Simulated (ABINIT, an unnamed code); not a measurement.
LiCl (Fm-3m), treated twice.

The database entry behind the starting cell differs from later determinations by our own check (0.1 to 0.3 % short, probably kX units), so it need not match the best structure at ambient conditions.

It takes space group Fm-3m (No. 225, cubic). Conventional cell: a = 5.130 Å, b = 5.130 Å, c = 5.130 Å, α = 90.00°, β = 90.00°, γ = 90.00°. Nearest to Li lie 6 Cl at 2.56 Å. Nearest to Cl lie 6 Li at 2.56 Å. Farther neighbours and most contacts between anions are not listed.

```
Li Cl
1.0
     0.00000    2.56477    2.56477
     2.56477    0.00000    2.56477
     2.56477    2.56477    0.00000
Li Cl
1 1
Direct
  0.00000 0.00000 0.00000
  0.50000 0.50000 0.50000
```

The cell and positions come from the Crystallography Open Database and are kept as given unless a step says otherwise.

The first (ABINIT, G0W0 on LDA, norm-conserving files, 4×4×4 mesh, 68 bands, screening to 141.5 eV, Godby-Needs plasmon pole) moved the gap on the mesh from 5.99 eV to 8.88 eV.

What gap does the second give (ABINIT, G0W0 on LDA, norm-conserving files, 4×4×4 mesh, 160 bands, screening to 217.7 eV, Godby-Needs plasmon pole)?

8.99 eV, that is +0.10 eV from the first. More bands and a higher cutoff deepen the correlation part, unequally for the two edges.

In the G0W0 run levels were corrected at 1 k point alone, so a gap called «on the mesh» is the least over those, and an edge elsewhere would be missed.

The 4×4×4 mesh is coarse for this cell, which bears on the long-range parts of exchange and screening.

Measured cost of this study's runs, whether or not they are used above (ABINIT, LDA, LiCl, 2 atoms, cutoff 33 Ha), all on 1 thread of Arm Neoverse V2, shared host:

| run | k-mesh | bands | screening cutoff | frequencies | wall time |
| --- | --- | --- | --- | --- | --- |
| SCF | 8×8×8 | – | – | – | 11 s |
| states at fixed density | 4×4×4 | 176 | – | – | 55 s |
| screening | 4×4×4 | 68 | 5.2 Ha | plasmon pole | 12 s |
| G0W0 self-energy | 4×4×4 | 68 | 5.2 Ha | plasmon pole | 4.5 s |
| screening | 4×4×4 | 160 | 8 Ha | plasmon pole | 46 s |
| G0W0 self-energy | 4×4×4 | 160 | 8 Ha | plasmon pole | 24 s |

Each time is that of one step. Some steps read the files of earlier runs, which need not all be listed here.

[Paths, hosts, dates, memory and timing lines, banners, echoed tables and standing remarks are left out of the program output.]

[Logs are printed without paths, hosts, clocks, repeated set-up lines and the standing remarks that a program may print on its own settings, such as how far it seeks lower states.]

[Runs of the session that timed out or met a known fault of the program may be left out.]

[Hosts, paths, dates, database ids (printed as entryN), source tags and the programs' standing remarks are cut or masked in the printed files.]

[G0W0 gaps are taken among the corrected bands and points alone; a level outside them can change the order at an edge.]

[Where the unnamed code stands beside ABINIT at settings called matched, ABINIT's density can come from a denser mesh and the files from another edition; pairs whose starting gaps differed by over 0.03 eV were left out, so agreement reads better than it is.]
